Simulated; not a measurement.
# Te_F (−1) in a 72-atom cell of MgF2 (P4_2/mnm)

Aim: the structure, spin and electronic states of Te_F in MgF2 (P4_2/mnm) with charge −1. The model is a cell of 72 host atoms with 1 F taken out and 1 Te put in.

Program: an electronic-structure code. Level of theory: plane-wave PAW DFT, PBEsol; relaxation and single points of a defect supercell at fixed charge in a uniform background. Results are calculated unless marked as measured.

### Step 1. Set-up

The cell holds 72 atoms: 24 Mg, 47 F and 1 Te. Its edges and angles: a = 9.279 Å, b = 9.279 Å, c = 9.191 Å, α = 90.0°, β = 90.0°, γ = 90.0°. It derives from MgF2 (space group P4_2/mnm). Nearest the centre at fractional (0.402, 0.598, 0.500): Te28 at 0.00 Å, Mg25 at 1.99 Å, Mg62 at 2.00 Å, Mg68 at 2.00 Å, F48 at 2.58 Å, F29 at 2.82 Å, F15 at 2.82 Å, F35 at 2.82 Å. The cell carries charge −1.

Coordinates:

```xyz
72
Lattice="9.2787 0.0000 0.0000 0.0000 9.2787 0.0000 0.0000 0.0000 9.1909" Properties=species:S:1:pos:R:3 pbc="T T T"
Mg    2.3197    2.3197    1.5318
Mg    0.0000    0.0000    0.0000
F     3.2315    3.2315    0.0000
F     3.7276    0.9118    1.5318
F     1.4079    1.4079    0.0000
F     0.9118    3.7276    1.5318
Mg    2.3197    2.3197    4.5955
Mg    0.0000    0.0000    3.0636
F     3.2315    3.2315    3.0636
F     3.7276    0.9118    4.5955
F     1.4079    1.4079    3.0636
F     0.9118    3.7276    4.5955
Mg    2.3197    2.3197    7.6591
Mg    0.0000    0.0000    6.1273
F     3.2315    3.2315    6.1273
F     3.7276    0.9118    7.6591
F     1.4079    1.4079    6.1273
F     0.9118    3.7276    7.6591
Mg    2.3197    6.9591    1.5318
Mg    0.0000    4.6394    0.0000
F     3.2315    7.8709    0.0000
F     3.7276    5.5512    1.5318
F     1.4079    6.0472    0.0000
F     0.9118    8.3669    1.5318
Mg    2.3197    6.9591    4.5955
Mg    0.0000    4.6394    3.0636
F     3.2315    7.8709    3.0636
Te    3.7276    5.5512    4.5955
F     1.4079    6.0472    3.0636
F     0.9118    8.3669    4.5955
Mg    2.3197    6.9591    7.6591
Mg    0.0000    4.6394    6.1273
F     3.2315    7.8709    6.1273
F     3.7276    5.5512    7.6591
F     1.4079    6.0472    6.1273
F     0.9118    8.3669    7.6591
Mg    6.9591    2.3197    1.5318
Mg    4.6394    0.0000    0.0000
F     7.8709    3.2315    0.0000
F     8.3669    0.9118    1.5318
F     6.0472    1.4079    0.0000
F     5.5512    3.7276    1.5318
Mg    6.9591    2.3197    4.5955
Mg    4.6394    0.0000    3.0636
F     7.8709    3.2315    3.0636
F     8.3669    0.9118    4.5955
F     6.0472    1.4079    3.0636
F     5.5512    3.7276    4.5955
Mg    6.9591    2.3197    7.6591
Mg    4.6394    0.0000    6.1273
F     7.8709    3.2315    6.1273
F     8.3669    0.9118    7.6591
F     6.0472    1.4079    6.1273
F     5.5512    3.7276    7.6591
Mg    6.9591    6.9591    1.5318
Mg    4.6394    4.6394    0.0000
F     7.8709    7.8709    0.0000
F     8.3669    5.5512    1.5318
F     6.0472    6.0472    0.0000
F     5.5512    8.3669    1.5318
Mg    6.9591    6.9591    4.5955
Mg    4.6394    4.6394    3.0636
F     7.8709    7.8709    3.0636
F     8.3669    5.5512    4.5955
F     6.0472    6.0472    3.0636
F     5.5512    8.3669    4.5955
Mg    6.9591    6.9591    7.6591
Mg    4.6394    4.6394    6.1273
F     7.8709    7.8709    6.1273
F     8.3669    5.5512    7.6591
F     6.0472    6.0472    6.1273
F     5.5512    8.3669    7.6591
```

Known beforehand: the electronic dielectric constant, (2.03, 2.03, 2.06), and the static one, (5.73, 5.73, 4.84), from a response run on this crystal (DFPT, PBEsol) at that run's own cell.

The cell's shortest repeat is 9.2 Å.

### Step 2. Geometry, PBEsol

Each atom starts 0.05 Å or so off its site in a random direction: a symmetric start keeps its symmetry, and would miss off-centre moves and Jahn–Teller distortions. Forces are taken at one point at (¼, ¼, ¼). The cell holds 1 electron more than the neutral one, with a uniform background that keeps it neutral on the whole.

The input, qm1.relax/input.yaml:

```yaml
crystal:
  lattice:
    - [4.63936861, 0.0, 0.0]
    - [0.0, 4.63936861, 0.0]
    - [0.0, 0.0, 3.06364118]
  atoms:
    - { symbol: Mg, position: [0.5, 0.5, 0.5] }
    - { symbol: Mg, position: [0.0, 0.0, 0.0] }
    - { symbol: F, position: [0.69653738, 0.69653738, 0.0] }
    - { symbol: F, position: [0.80346262, 0.19653738, 0.5] }
    - { symbol: F, position: [0.30346262, 0.30346262, 0.0] }
    - { symbol: F, position: [0.19653738, 0.80346262, 0.5] }
  supercell: [2, 2, 3]
  defects: [{ substitution: { at: 27, symbol: Te } }]
total_charge: -1
basis:
  ecutwfc: 420
  xc_grid: 2
hamiltonian:
  xc: pbesol
  pseudopotentials: { kind: paw, paw: { folder: soft_1 }, xc_functional: pbe }
kpoints:
  mp_grid: { grid: [1, 1, 1], shift: [0.25, 0.25, 0.25] }
scf:
  occupations: { method: fixed }
  max_iter: 60
output:
  forces: true
  charged_corrections: { epsilon: [2.03, 2.03, 2.06], static_epsilon: [5.73, 5.73, 4.84] }
relax:
  f_tol: 0.02
  max_steps: 80
  random_displacement: { amplitude: 0.05, seed: 8517 }
checkpoint:
  write: "../qm1.relax.run"
  compress: false
  write_wavefunctions: true
  write_every: 100000
```

On the command line:

```
dft run input.yaml --threads 4 --pin off --max-ram 15073MiB --backend cpu --events-out ev --progress --plain --runs-dir out
```

Numbers of over 12 decimals in the logs are rounded to 6 here.

Log:

```text
[... repeated set-up lines and file paths are left out, and long positions are rounded to six places ...]
Engine: dft, aarch64-unknown-linux-gnu
Pseudopotentials: kind: paw
Pseudopotential: Mg, paw, valence charge 10, recommended cutoff 420 eV (normal), soft_1/Mg.paw
Pseudopotential: F, paw, valence charge 7, recommended cutoff 420 eV (normal), soft_1/F.paw
Pseudopotential: Te, paw, valence charge 16, recommended cutoff 420 eV (normal), soft_1/Te.paw
Functional definition: PBEsol
  exchange = pbesol_x
  correlation = pbesol_c
Crystal: 72 atoms, lattice volume = 791.292 Å³
Basis set: ecut = 420 eV, 15483 PW (Γ), exchange–correlation on 128×128×128 points (8 copies of the dense FFT grid, shifted against one another)
Bands: 365, of which v1, the nominal top of the filled ones, is band 293 counted from 1 (292 counted from 0)
Symmetry: 1 space group operations
k-points: 1
Non-local potential: Mg, projectors of the file, l = 0: 3, l = 1: 2, l = 2: 1
Non-local potential: F, projectors of the file, l = 0: 2, l = 1: 2, l = 2: 1
Non-local potential: Te, projectors of the file, l = 0: 2, l = 1: 2, l = 2: 2, l = 3: 1
PAW form: soft (Blöchl's): semilocal exchange-correlation on the pseudo side does not see the compensation charge
PAW frozen core: Mg, regenerated for the run's functional, and the local potential with it (the file was generated under x = pbe(κ = 0.804, μ = 0.219515), c = pbe(β = 0.066725))
PAW frozen core: F, regenerated for the run's functional, and the local potential with it (the file was generated under x = pbe(κ = 0.804, μ = 0.219515), c = pbe(β = 0.066725))
PAW frozen core: Te, regenerated for the run's functional, and the local potential with it (the file was generated under x = pbe(κ = 0.804, μ = 0.219515), c = pbe(β = 0.066725))
PAW one-centre angular grid: Mg, 110 points (default); XC on 64 Gauss nodes
PAW one-centre angular grid: F, 110 points (default); XC on 64 Gauss nodes
PAW one-centre angular grid: Te, 590 points (default); XC on 64 Gauss nodes
Initial density: superposition of atomic densities (chi_scale 0.1, normalization cell, long waves 13 % of neutral atoms scaled as one to the charged cell's electrons (reshape's long-wave potential 1.13 eV rms, cloud 1.98 Å wide))
Initial wavefunctions: pseudopotential atomic-orbital guess
Functional: x = pbesol(κ = 0.804, μ = 0.123457), c = pbesol(β = 0.046)
SCF iter   1: F=—  HF=-90557.412138 eV  |F-HF|=—  |Δ(HF+E_count)|=         —  Δρ=1.29e-1  dr2=1.35e2  ethr=3.10e-3  ⟨swp⟩=8.0  Hψ=1254  notcnv=0  defer=68
preconditioner: auto → Resta (q_TF=auto, 2.595 Å⁻¹)  ε∞=3.1  [insulator: Δε(μ)=4.066 eV  Ē_g=17.799 eV  n_scr=250 (ndim 8)  ℏωp=25.9 eV  f_vac=0.005  ε∞_Penn≈3.1]
SCF iter   2: F=—  HF=-90517.211785 eV  |F-HF|=—  |Δ(HF+E_count)|=    4.02e1  Δρ=5.04e-2  dr2=2.79e1  ethr=3.10e-3  ⟨swp⟩=5.0  Hψ=700  notcnv=0  defer=68
SCF iter   3: F=—  HF=-90509.549575 eV  |F-HF|=—  |Δ(HF+E_count)|=    7.66e0  Δρ=2.04e-2  dr2=5.50e0  ethr=3.10e-3  ⟨swp⟩=3.0  Hψ=667  notcnv=0  defer=68
SCF iter   4: F=—  HF=-90507.730710 eV  |F-HF|=—  |Δ(HF+E_count)|=    1.82e0  Δρ=5.18e-3  dr2=2.58e-1  ethr=9.38e-4  ⟨swp⟩=3.0  Hψ=602  notcnv=0  defer=70
SCF iter   5: F=—  HF=-90507.736928 eV  |F-HF|=—  |Δ(HF+E_count)|=   6.22e-3  Δρ=2.29e-3  dr2=3.35e-2  ethr=4.41e-5  ⟨swp⟩=3.0  Hψ=541  notcnv=0  defer=70
SCF iter   6: F=—  HF=-90507.744880 eV  |F-HF|=—  |Δ(HF+E_count)|=   7.95e-3  Δρ=1.54e-3  dr2=1.07e-2  ethr=5.72e-6  ⟨swp⟩=2.0  Hψ=585  notcnv=0  defer=70
SCF iter   7: F=—  HF=-90507.742704 eV  |F-HF|=—  |Δ(HF+E_count)|=   2.18e-3  Δρ=2.26e-4  dr2=3.47e-4  ethr=1.83e-6  ⟨swp⟩=2.0  Hψ=494  notcnv=0  defer=70
SCF iter   8: F=—  HF=-90507.745163 eV  |F-HF|=—  |Δ(HF+E_count)|=   2.46e-3  Δρ=6.78e-5  dr2=3.04e-5  ethr=5.93e-8  ⟨swp⟩=2.0  Hψ=494  notcnv=0  defer=70
SCF iter   9: F=-90507.745166 eV  HF=-90507.745168 eV  |F-HF|=1.95e-6  |Δ(HF+E_count)|=   5.12e-6  Δρ=3.10e-5  dr2=4.77e-6  ethr=1.71e-9  ⟨swp⟩=4.0  Hψ=1152  notcnv=0
SCF 1 converged in 9 iterations: F = -90507.745166 eV  dr2 = 4.77e-6
  greatest PAW one-centre occupation: 1.001 electrons in one spin orbital (limit 2), on the Mg atom at site 24 (counted from 0), in its partial waves of l = 1
relax step   1: F+E_penalty+E_count = -90507.74516619 eV  Δ(F+E_penalty+E_count) = +0.000e0 eV  max|allowed force component| = 1.123e1 eV/Å  Δτ_max = 0.0000 Å  (9 SCF iters, dr2 threshold 1.00e-5 eV, accepted)
[... the SCF cycles and remarks between the steps are left out from here to the last step ...]
relax step   2: F+E_penalty+E_count = -90512.93141989 eV  Δ(F+E_penalty+E_count) = -5.186e0 eV  max|allowed force component| = 4.769e0 eV/Å  Δτ_max = 0.1949 Å  (6 SCF iters, dr2 threshold 1.00e-4 eV, accepted)
relax step   3: F+E_penalty+E_count = -90516.52216096 eV  Δ(F+E_penalty+E_count) = -3.591e0 eV  max|allowed force component| = 1.338e0 eV/Å  Δτ_max = 0.1977 Å  (6 SCF iters, dr2 threshold 1.00e-4 eV, accepted)
relax step   4: F+E_penalty+E_count = -90517.59739135 eV  Δ(F+E_penalty+E_count) = -1.075e0 eV  max|allowed force component| = 2.845e-1 eV/Å  Δτ_max = 0.1759 Å  (6 SCF iters, dr2 threshold 1.00e-4 eV, accepted)
relax step   5: F+E_penalty+E_count = -90517.81067657 eV  Δ(F+E_penalty+E_count) = -2.133e-1 eV  max|allowed force component| = 2.677e-1 eV/Å  Δτ_max = 0.2000 Å  (6 SCF iters, dr2 threshold 5.06e-6 eV, accepted)
relax step   6: F+E_penalty+E_count = -90517.96169182 eV  Δ(F+E_penalty+E_count) = -1.510e-1 eV  max|allowed force component| = 2.425e-1 eV/Å  Δτ_max = 0.1960 Å  (7 SCF iters, dr2 threshold 4.48e-6 eV, accepted)
relax step   7: F+E_penalty+E_count = -90518.11281973 eV  Δ(F+E_penalty+E_count) = -1.511e-1 eV  max|allowed force component| = 1.920e-1 eV/Å  Δτ_max = 0.2000 Å  (6 SCF iters, dr2 threshold 4.83e-5 eV, accepted)
relax step   8: F+E_penalty+E_count = -90518.22383097 eV  Δ(F+E_penalty+E_count) = -1.110e-1 eV  max|allowed force component| = 5.803e-2 eV/Å  Δτ_max = 0.2000 Å  (6 SCF iters, dr2 threshold 2.31e-5 eV, accepted)
relax step   9: F+E_penalty+E_count = -90518.22930136 eV  Δ(F+E_penalty+E_count) = -5.470e-3 eV  max|allowed force component| = 1.455e-1 eV/Å  Δτ_max = 0.0836 Å  (8 SCF iters, accepted)
relax step  10: F+E_penalty+E_count = -90518.23519252 eV  Δ(F+E_penalty+E_count) = -5.891e-3 eV  max|allowed force component| = 1.190e-1 eV/Å  Δτ_max = 0.2000 Å  (7 SCF iters, dr2 threshold 1.93e-6 eV, accepted)
relax step  11: F+E_penalty+E_count = -90518.23041855 eV  Δ(F+E_penalty+E_count) = +4.774e-3 eV  max|allowed force component| = 2.202e-1 eV/Å  Δτ_max = 0.0353 Å  (5 SCF iters, dr2 threshold 9.48e-6 eV, rejected (line search))
relax step  12: F+E_penalty+E_count = -90518.23972442 eV  Δ(F+E_penalty+E_count) = -4.532e-3 eV  max|allowed force component| = 5.659e-2 eV/Å  Δτ_max = 0.0175 Å  (7 SCF iters, accepted)
relax step  13: F+E_penalty+E_count = -90518.25106088 eV  Δ(F+E_penalty+E_count) = -1.134e-2 eV  max|allowed force component| = 7.788e-2 eV/Å  Δτ_max = 0.1000 Å  (7 SCF iters, dr2 threshold 7.24e-7 eV, accepted)
relax step  14: F+E_penalty+E_count = -90518.28580619 eV  Δ(F+E_penalty+E_count) = -3.475e-2 eV  max|allowed force component| = 2.589e-1 eV/Å  Δτ_max = 0.1500 Å  (7 SCF iters, dr2 threshold 1.37e-6 eV, accepted)
relax step  15: F+E_penalty+E_count = -90518.34842847 eV  Δ(F+E_penalty+E_count) = -6.262e-2 eV  max|allowed force component| = 3.145e-1 eV/Å  Δτ_max = 0.1972 Å  (6 SCF iters, dr2 threshold 6.70e-5 eV, accepted)
relax step  16: F+E_penalty+E_count = -90518.39022814 eV  Δ(F+E_penalty+E_count) = -4.180e-2 eV  max|allowed force component| = 9.803e-2 eV/Å  Δτ_max = 0.1492 Å  (6 SCF iters, dr2 threshold 9.89e-5 eV, accepted)
relax step  17: F+E_penalty+E_count = -90518.39410723 eV  Δ(F+E_penalty+E_count) = -3.879e-3 eV  max|allowed force component| = 2.402e-2 eV/Å  Δτ_max = 0.0269 Å  (6 SCF iters, dr2 threshold 9.34e-7 eV, accepted)
SCF iter   1: F=—  HF=-90518.392725 eV  |F-HF|=—  |Δ(HF+E_count)|=         —  Δρ=2.40e-4  dr2=3.28e-4  ethr=7.63e-7  ⟨swp⟩=4.0  Hψ=701  notcnv=0  defer=70
SCF iter   2: F=—  HF=-90518.392650 eV  |F-HF|=—  |Δ(HF+E_count)|=   7.45e-5  Δρ=1.14e-4  dr2=5.46e-5  ethr=5.59e-8  ⟨swp⟩=2.0  Hψ=654  notcnv=0  defer=68
SCF iter   3: F=—  HF=-90518.394238 eV  |F-HF|=—  |Δ(HF+E_count)|=   1.59e-3  Δρ=2.44e-5  dr2=2.41e-6  ethr=9.32e-9  ⟨swp⟩=2.0  Hψ=566  notcnv=0  defer=68
SCF iter   4: F=—  HF=-90518.394238 eV  |F-HF|=—  |Δ(HF+E_count)|=   5.26e-7  Δρ=1.16e-5  dr2=5.56e-7  ethr=4.11e-10  ⟨swp⟩=2.0  Hψ=566  notcnv=0  defer=68
SCF iter   5: F=-90518.394238 eV  HF=-90518.394238 eV  |F-HF|=3.75e-9  |Δ(HF+E_count)|=   1.32e-7  Δρ=2.18e-6  dr2=2.50e-8  ethr=1.71e-11  ⟨swp⟩=3.0  Hψ=1154  notcnv=0
SCF 18 converged in 5 iterations: F = -90518.394238 eV  dr2 = 2.50e-8
relax step  18: F+E_penalty+E_count = -90518.39423809 eV  Δ(F+E_penalty+E_count) = -1.309e-4 eV  max|allowed force component| = 5.148e-3 eV/Å  Δτ_max = 0.0034 Å  (5 SCF iters, accepted)
NSCF: frozen V_eff on 1 k-points
the band table was solved once a step of the walk had ended and its energy, with any forces and stress, was formed, with the checks that follow a solve (1522 applications of the Hamiltonian). They found nothing against the state; [...]
SCF converged after 5 iterations
Free energy (F): -90518.394238 eV
Harris-Foulkes:  -90518.394238 eV  (|F-HF|=3.75e-9)
Internal energy: -90518.394238 eV  (E = F + TS)
E sigma→0 (E₀):  -90518.394238 eV
Fermi energy:    6.543489 eV
--- Per-component energies (eV) ---
  E_band       = -9890.364505
  E_kinetic    = 11252.586546
  E_local      = -66521.397812  (includes V_loc(G=0)·N_el)
  E_nonlocal   = 8876.865496
  E_hartree    = 23464.685401
  E_xc         = -4367.483544
  E_vxc        = -5587.100647  (∫ρ·V_xc dr)
  E_paw        = -20874.520927  (= ΣΔE_a)
  E_vpaw       = -4840.717569  (= ΣTr[D̂ρ^β])
  E_aug_tail   = 0.028750  (compensation charges beyond the density's cutoff)
  E_ewald      = -42352.940460
  E_core_change = 3.782312  (= ΣΔE_core)
  E_smearing   = -0.000000  (= −TS)
  E_closure    = -0.000000  (closes the sum)
  E_deformation_potential = -13.296008  (in the stress; not in F)
  Σ components = -90518.394238   (vs F -90518.394238, Δ=0.00e0)
--- Forces (eV/Å), atoms counted from 1 ---
  atom   1  Mg     0.00016242    -0.00071879     0.00018204
  atom   2  Mg     0.00068566    -0.00046767     0.00003469
  [... 12 atoms left out ...]
  atom  15  F      0.00080507    -0.00141616     0.00173196
  [... 9 atoms left out ...]
  atom  25  Mg    -0.00112305     0.00032146     0.00007549
  [... 2 atoms left out ...]
  atom  28  Te    -0.00514721     0.00060196     0.00018007
  atom  29  F      0.00037828    -0.00150050     0.00155567
  [... 3 atoms left out ...]
  atom  33  F      0.00043914     0.00210916     0.00048132
  [... 1 atom left out ...]
  atom  35  F      0.00018461    -0.00137759    -0.00121270
  [... 12 atoms left out ...]
  atom  48  F      0.00068358    -0.00035266     0.00002527
  [... 13 atoms left out ...]
  atom  62  Mg     0.00029014     0.00050941    -0.00083525
  [... 5 atoms left out ...]
  atom  68  Mg     0.00008925     0.00067884     0.00056376
  [... 2 atoms left out ...]
  atom  71  F     -0.00056830    -0.00082165     0.00004212
  [... 1 atom left out ...]
  max |Σ_I F_I| component: 2.13e-5 eV/Å
--- Charged-cell corrections in eV (Makov–Payne, q = -1.000 e, ε = [5.730, 5.730, 4.840]) ---
  F (periodic)     = -90518.394238  (uncorrected; the corrections below are reported, never added to it)
  E_corr1          = +0.406973  (monopole, q²α_M/2ε̄L, of the cell on which ε is isotropic)
  F Makov-Payne    = -90517.987265  (F + E_corr1; no measured alignment; for a localised charge, not one spread in a band: unchecked)
  no potential alignment in this run, which stands beside a crystal: run the host's input off dft write-host-input, and read the two finished runs by dft place-levels (neither reads a slab, a wire or a sheet, whose cell leaves a vacuum)
--- Band table (eV) ---
  k-point 0: bands = ["-68.2498", "-68.2493", "-68.1991", "-68.0438", [... 357 left out ...] "18.1597", "18.1998", "18.2360", "18.2728"]
--- Relaxed structure (18 steps of the walk, 17 accepted, 0 SCFs on fresh bases) ---
  F+E_penalty+E_count = -90518.39423809 eV   max|allowed force component| = 5.148e-3 eV/Å
  atoms:
    - { symbol: Mg, position: [0.253907, 0.244313, 0.166039] }
    - { symbol: Mg, position: [0.000880, 0.002198, 0.000706] }
    [... 12 atoms left out ...]
    - { symbol: F, position: [0.375103, 0.310054, 0.672479] }
    [... 9 atoms left out ...]
    - { symbol: Mg, position: [0.290038, 0.861036, 0.500658] }
    [... 2 atoms left out ...]
    - { symbol: Te, position: [0.304364, 0.583611, 0.500745] }
    - { symbol: F, position: [0.093639, 0.681472, 0.288659] }
    [... 3 atoms left out ...]
    - { symbol: F, position: [0.355261, 0.870215, 0.697139] }
    [... 1 atom left out ...]
    - { symbol: F, position: [0.093531, 0.681576, 0.712768] }
    [... 12 atoms left out ...]
    - { symbol: F, position: [0.613368, 0.403069, 0.500695] }
    [... 13 atoms left out ...]
    - { symbol: Mg, position: [0.509147, 0.487876, 0.326833] }
    [... 5 atoms left out ...]
    - { symbol: Mg, position: [0.509169, 0.487802, 0.674591] }
    [... 2 atoms left out ...]
    - { symbol: F, position: [0.651582, 0.650384, 0.669892] }
    [... 1 atom left out ...]
```

The job ended after 4 min (4 threads of Arm Neoverse V1, shared host; peak memory 1.7 GiB; 15 min of CPU time).

The steps of the relaxation:

| step | energy less that of the first step (eV) | largest force component (eV/Å) |
| --- | --- | --- |
| 1 | 0.0000 | 11.2296 |
| 2 | -5.1863 | 4.7687 |
| 3 | -8.7770 | 1.3383 |
| 4 | -9.8522 | 0.2845 |
| 5 | -10.0655 | 0.2677 |
| 6 | -10.2165 | 0.2425 |
| 7 | -10.3677 | 0.1920 |
| 8 | -10.4787 | 0.0580 |
| 9 | -10.4841 | 0.1455 |
| 10 | -10.4900 | 0.1190 |
| 11 | -10.4853 | 0.2202 |
| 12 | -10.4946 | 0.0566 |
| 13 | -10.5059 | 0.0779 |
| 14 | -10.5406 | 0.2589 |
| 15 | -10.6033 | 0.3145 |
| 16 | -10.6451 | 0.0980 |
| 17 | -10.6489 | 0.0240 |
| 18 | -10.6491 | 0.0051 |

Relaxation step 11 was tried and not accepted.

The atoms that moved most (Å, from the sites as typed, ahead of the random displacement, the mean shift of all atoms taken out):

| atom | dx | dy | dz | length |
| --- | --- | --- | --- | --- |
| Mg25 | 0.372 | 1.036 | 0.000 | 1.101 |
| Te28 | -0.903 | -0.130 | 0.000 | 0.913 |
| F35 | -0.540 | 0.283 | 0.417 | 0.739 |
| F29 | -0.539 | 0.282 | -0.417 | 0.737 |
| F15 | 0.249 | -0.349 | 0.047 | 0.431 |
| F9 | 0.249 | -0.348 | -0.047 | 0.430 |
| F12 | -0.320 | -0.285 | 0.000 | 0.428 |
| F27 | 0.065 | 0.210 | -0.274 | 0.351 |

The largest force component ends at 0.0051 eV/Å, within the tolerance of 0.02 eV/Å. The energy fell by 10.65 eV, counted from the randomly displaced start.

Neighbours of Te28 at the end:

| atom | distance (Å) |
| --- | --- |
| Mg25 | 2.578 |
| Mg62 | 2.637 |
| Mg68 | 2.637 |
| F29 | 2.906 |
| F35 | 2.907 |
| F12 | 2.983 |
| F9 | 3.060 |
| F15 | 3.060 |
| Mg7 | 3.067 |

(Part 1 of 2 ends here.)

[Logs are printed without paths, hosts, clocks, repeated set-up lines and the standing remarks that a program may print on its own settings, such as how far it seeks lower states.]

[Hosts, paths, dates, database ids (printed as entryN), source tags and the programs' standing remarks are cut or masked in the printed files.]

[A defect's name tells the site on which it was built; relaxed atoms can leave that site.]

[For some hosts the program warned that the k-mesh of the response run may be too coarse for force constants and the static dielectric constant; such warnings are not shown here.]
